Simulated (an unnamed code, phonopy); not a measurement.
## KBr: free energy at 0 K against volume, fitted and tested on a withheld row

System: KBr, 1 K and 1 Br in the cell, space group Fm-3m. From the study “How KBr (Fm-3m) expands on warming”.

Method: DFT LDA, scalar-relativistic, plane waves, PAW (unnamed code).

The table, with one value held back:

| volume (Å³/atom) | free energy at 0 K (meV/atom) |
| --- | --- |
| 32.343 | 1.13 |
| 32.831 | ? |
| 33.551 | 2.66 |
| 34.172 | 5.32 |
| 34.804 | 9.14 |

Q: Fit the rows given and predict the free energy at 0 K at volume = 32.831 Å³/atom.

**Law.** Energy against volume follows the Birch–Murnaghan form, which is a polynomial in the Eulerian strain: second order (which fixes B′ at 4), a parabola in t = (V/33.551)^(−2/3) − 1. In symbols, E = c0 + c1 t + c2 t², with free energy at 0 K in meV/atom.

**Fit.** Least squares on 4 rows gives c0 = 2.6664, c1 = -166.438 and c2 = 4215.17.

| volume (Å³/atom) | t | computed | fit | computed − fit |
| --- | --- | --- | --- | --- |
| 32.343 | 0.024747 | 1.13 | 1.129 | 0.001 |
| 33.551 | 0 | 2.66 | 2.666 | -0.006 |
| 34.172 | -0.012152 | 5.32 | 5.311 | 0.009 |
| 34.804 | -0.024147 | 9.14 | 9.143 | -0.003 |

The slope vanishes at t = 0.01974, so the minimum lies at V = 33.551 × (1 + t)^(−3/2) = 32.58 Å³/atom. There B = V d²E/dV² = (4/9)(1 + t)² (d²E/dt²) / V = 19.2 GPa.

**Prediction.** At volume = 32.831 Å³/atom, t = 0.014567, so the law predicts 1.136 meV/atom. The computed value is 1.12 meV/atom, 0.016 below the prediction. The row lies between fitted rows, so this is an interpolation.

Wall times in the study that this comes from, which may hold more runs than are used here (unnamed code, LDA, KBr, 2 atoms), all on 4 threads of Intel Xeon Platinum 8259CL at 2.50GHz (Skylake/Cascade Lake), shared host:

| run | k-mesh | cutoff | q-mesh | runs | wall time |
| --- | --- | --- | --- | --- | --- |
| SCF | 6×6×6 | 420 eV | – | 1 | 0.48 s |
| cell relaxation | 6×6×6 | 420 eV | – | 2 | 0.94 to 2.3 s each |
| cell relaxation | 8×8×8 | 420 eV | – | 1 | 2 s |
| cell relaxation | 8×8×8 | 550 eV | – | 1 | 1.6 s |
| DFPT phonons and thermal expansion | 8×8×8 | 550 eV | 4×4×4 | 1 | 13 min |
| DFPT phonons and thermal expansion | 12×12×12 | 487.2 eV | 4×4×4 | 1 | 35 min |

[Hosts, paths, dates, database ids (printed as entryN), source tags and the programs' standing remarks are cut or masked in the printed files.]

[A step with changed settings may run another functional than the one named; its input shows which.]
